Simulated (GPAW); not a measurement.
# InP: second-harmonic generation and kin

Aim: the second-order susceptibility of InP, which has no centre of inversion. The cell comes from an older database entry, whose edges can differ from later determinations, mostly by under a per cent.

Method: DFT, LDA, plane-wave PAW (GPAW data sets), scalar-relativistic, independent-particle second-harmonic generation, in GPAW 26.7.0.

This is a report of a sequence of runs, with most program output left out.

The database entry behind the starting cell differs from later determinations by our own check (0.1 to 0.3 % short, probably kX units), so it need not match the best structure at ambient conditions.

### Step 1. Set-up

It takes space group F-43m (No. 216, cubic). The conventional cell has a = 5.861 Å, b = 5.861 Å, c = 5.861 Å, α = 90.00°, β = 90.00°, γ = 90.00°. Nearest to In lie 4 P at 2.54 Å. Nearest to P lie 4 In at 2.54 Å. Farther neighbours are not listed.

Structure file:

```cif
data_structure
_symmetry_space_group_name_H-M 'P 1'
_symmetry_Int_Tables_number 1
_cell_length_a 4.1444
_cell_length_b 4.1444
_cell_length_c 4.1444
_cell_angle_alpha 60.000
_cell_angle_beta 60.000
_cell_angle_gamma 60.000
_cell_volume 50.33
loop_
_atom_site_label
_atom_site_type_symbol
_atom_site_fract_x
_atom_site_fract_y
_atom_site_fract_z
_atom_site_occupancy
In1 In 0.00000 0.00000 0.00000 1
P2 P 0.75000 0.75000 0.75000 1
```

### Step 2. Ground state

The self-consistent density comes first; it also tells whether there is a gap, which decides the occupations and the need for a Drude term.

This step: DFT, LDA, plane-wave PAW (GPAW data sets), scalar-relativistic, ground state (GPAW 26.7.0).

gs.py reads:

```python
from ase import Atoms
from ase.dft.bandgap import bandgap
from gpaw import GPAW, PW, FermiDirac

atoms = Atoms(['In', 'P'],
              cell=[[0.000000000000, 2.930500000000, 2.930500000000],
                    [2.930500000000, 0.000000000000, 2.930500000000],
                    [2.930500000000, 2.930500000000, 0.000000000000]],
              scaled_positions=[[0.000000000000, 0.000000000000, 0.000000000000],
                                [0.750000000000, 0.750000000000, 0.750000000000]],
              pbc=[True, True, True])
atoms.calc = GPAW(mode=PW(400), xc='LDA', kpts={'size': (7, 7, 7), 'gamma': True},
                  occupations=FermiDirac(0.05), maxiter=150, txt='gs.txt')
print('energy (eV)', atoms.get_potential_energy())
print('Fermi level (eV)', atoms.calc.get_fermi_level())
print('valence electrons', atoms.calc.get_number_of_electrons())
print('gap (eV)', bandgap(atoms.calc, output=None)[0])
print('direct gap (eV)', bandgap(atoms.calc, direct=True, output=None)[0])
atoms.calc.write('gs.gpw')
```

Started as:

```
$ OMP_NUM_THREADS=1 python gs.py
```

Elapsed: 4.7 s, on 1 thread of Arm Neoverse V1, shared host; peak memory 0.13 GiB.

Numbers from this step:

| Item | Value |
| --- | --- |
| energy | -9.751 eV |
| Fermi energy | 4.942 eV |
| gap on the k-mesh | 0.4718 eV |
| direct gap on the mesh | 0.4718 eV |
| electrons | 18 |

There is a gap, 0.47 eV on this mesh (points off the mesh can give less).

### Step 3. Momentum matrix elements

First the matrix elements, on the mesh without point-group folding.

This step: DFT, LDA, plane-wave PAW (GPAW data sets), scalar-relativistic, bands at fixed density, momentum matrix elements (GPAW 26.7.0).

nlo.py reads:

```python
from ase.dft.bandgap import bandgap
from gpaw import GPAW, FermiDirac
from gpaw.nlopt.matrixel import make_nlodata

calc = GPAW('gs.gpw').fixed_density(kpts={'size': (10, 10, 10), 'gamma': False}, nbands=25, convergence={'bands': 19},
                                    occupations=FermiDirac(0.001), symmetry={'point_group': False, 'time_reversal': True}, txt='nlo.txt')
print('gap (eV)', bandgap(calc, output=None)[0])
print('direct gap (eV)', bandgap(calc, direct=True, output=None)[0])
print('top band over the Fermi level (eV)', min(calc.get_eigenvalues(kpt=k)[18] for k in range(len(calc.get_ibz_k_points()))) - calc.get_fermi_level())
calc.write('nlo.gpw', mode='all')
make_nlodata('nlo.gpw', ni=0, nf=19).write('mml.npz')
```

Started as:

```
$ OMP_NUM_THREADS=1 python nlo.py
```

It took 2.5 min on 1 thread; peak memory 0.47 GiB.

This step gave:

```
direct gap on the mesh : 0.9166 eV
```

### Step 4. Second-harmonic generation

χ(2) couples two photons to one and vanishes in a crystal with a centre of inversion.

This step: DFT, LDA, plane-wave PAW (GPAW data sets), scalar-relativistic, independent-particle second-harmonic generation (GPAW 26.7.0).

shg.py reads:

```python
import numpy as np
from gpaw.mpi import world
from gpaw.nlopt.basic import NLOData
from gpaw.nlopt.shg import get_shg

nlodata = NLOData.load('mml.npz', comm=world)
w = np.linspace(0.05, 6, 121)
for pol in ['xyz']:
    x = get_shg(nlodata, freqs=w, eta=0.05, pol=pol, eshift=1.0, gauge='lg', out_name=f'shg_{pol}.npy')
    np.savetxt(f'shg_{pol}.txt', np.c_[w, x[1].real * 1e12, x[1].imag * 1e12], fmt='%.5g', header='eV, Re and Im chi(2) in pm/V')
```

Started as:

```
$ OMP_NUM_THREADS=1 python shg.py
```

The job ended after 22 s (1 thread; peak memory 0.1 GiB).

This step gave:

```
largest chi(2) component at low energy : 136.6 pm/V
largest chi(2) at a resonance          : 779.1 pm/V
```

Table of |χ(2)(−2ω;ω,ω)|, xyz by pump photon energy:

| pump photon energy (eV) | \|χ(2)(−2ω;ω,ω)\|, xyz (pm/V) |
| --- | --- |
| 0.2 | 140 |
| 0.4 | 153 |
| 0.6 | 183 |
| 0.8 | 269 |
| 1.0 | 273 |
| 1.2 | 252 |
| 1.4 | 238 |
| 1.6 | 389 |
| 1.8 | 406 |
| 2.0 | 200 |
| 2.2 | 290 |
| 2.4 | 299 |
| 2.6 | 212 |
| 2.8 | 420 |
| 3.0 | 653 |
| 3.2 | 278 |
| 3.4 | 312 |
| 3.6 | 60.7 |
| 3.8 | 169 |
| 4.0 | 115 |
| 4.2 | 111 |
| 4.4 | 104 |
| 4.6 | 183 |
| 4.8 | 161 |
| 5.0 | 105 |
| 5.2 | 100 |
| 5.4 | 135 |
| 5.6 | 109 |
| 5.8 | 33.9 |
| 6.0 | 55.4 |

### Step 5. Shift current

The shift current is the intrinsic part of the bulk photovoltaic effect.

This step: DFT, LDA, plane-wave PAW (GPAW data sets), scalar-relativistic, independent-particle shift current (GPAW 26.7.0).

shift.py reads:

```python
import numpy as np
from ase.units import Ha
from gpaw.mpi import world
from gpaw.nlopt.basic import NLOData
from gpaw.nlopt.shift import get_shift

nlodata = NLOData.load('mml.npz', comm=world)
w = np.linspace(0.0, 8, 121)
for pol in ['xyz']:
    x = get_shift(nlodata, freqs=w, eta=0.2, pol=pol, eshift=1.0 / Ha, Etol=0.01, out_name=f'shift_{pol}.npy')
    np.savetxt(f'shift_{pol}.txt', np.c_[w, x[1].real * 1e6], fmt='%.5g', header='eV, sigma in uA/V^2')
```

Started as:

```
$ OMP_NUM_THREADS=1 python shift.py
```

Elapsed: 1.7 s, on 1 thread; peak memory 0.1 GiB.

This step gave:

| Item | Value |
| --- | --- |
| largest shift conductivity in size | 51.28 uA/V² |

The shift-current conductivity, xyz by photon energy:

| photon energy (eV) | shift-current conductivity, xyz (uA/V²) |
| --- | --- |
| 0.0 | 0 |
| 0.2 | 0.104 |
| 0.4 | 0.214 |
| 0.6 | 0.338 |
| 0.8 | 0.485 |
| 1.0 | 0.675 |
| 1.2 | 0.949 |
| 1.4 | 1.41 |
| 1.6 | 2.42 |
| 1.8 | 5.05 |
| 2.0 | 6.12 |
| 2.2 | 4.61 |
| 2.4 | 6.13 |
| 2.6 | 9.61 |
| 2.8 | 9.72 |
| 3.0 | 10.8 |
| 3.2 | 15.9 |
| 3.4 | 20.4 |
| 3.6 | 25.1 |
| 3.8 | 22.2 |
| 4.0 | 19.5 |
| 4.2 | 22.7 |
| 4.4 | 27.2 |
| 4.6 | 32.5 |
| 4.8 | 43.8 |
| 5.0 | 50.5 |
| 5.2 | 50.8 |
| 5.4 | 44.6 |
| 5.6 | 38.0 |
| 5.8 | 36.0 |
| 6.0 | 32.4 |
| 6.2 | 30.1 |
| 6.4 | 32.3 |
| 6.6 | 35.2 |
| 6.8 | 28.4 |
| 7.0 | 22.9 |
| 7.2 | 20.0 |
| 7.4 | 18.0 |
| 7.6 | 15.6 |
| 7.8 | 13.0 |
| 8.0 | 12.7 |

### Step 6. Outcome

```
largest chi(2) component at low energy (second-harmonic generation, xyz, scissors 1 eV) : 137 pm/V
largest shift conductivity in size (shift current, scissors 1 eV)                       : 51.3 uA/V²
```

In words: The largest component at low energy is 137 pm/V with a scissors shift of 1 eV; the highest resonance of the components run reaches 779 pm/V on the program's fine grid, a height that hangs on mesh and broadening. Heights and fine structure depend on the k-mesh and the broadening typed. These are independent-particle sums without local fields or excitons; the scissors shift is typed, and χ(2) falls as the gap grows.

[Machine, clock and banner lines and Python warnings are left out of the logs.]

[Logs are printed without paths, hosts, clocks, repeated set-up lines and the standing remarks that a program may print on its own settings, such as how far it seeks lower states.]

[Hosts, paths, dates, database ids (printed as entryN), source tags and the programs' standing remarks are cut or masked in the printed files.]
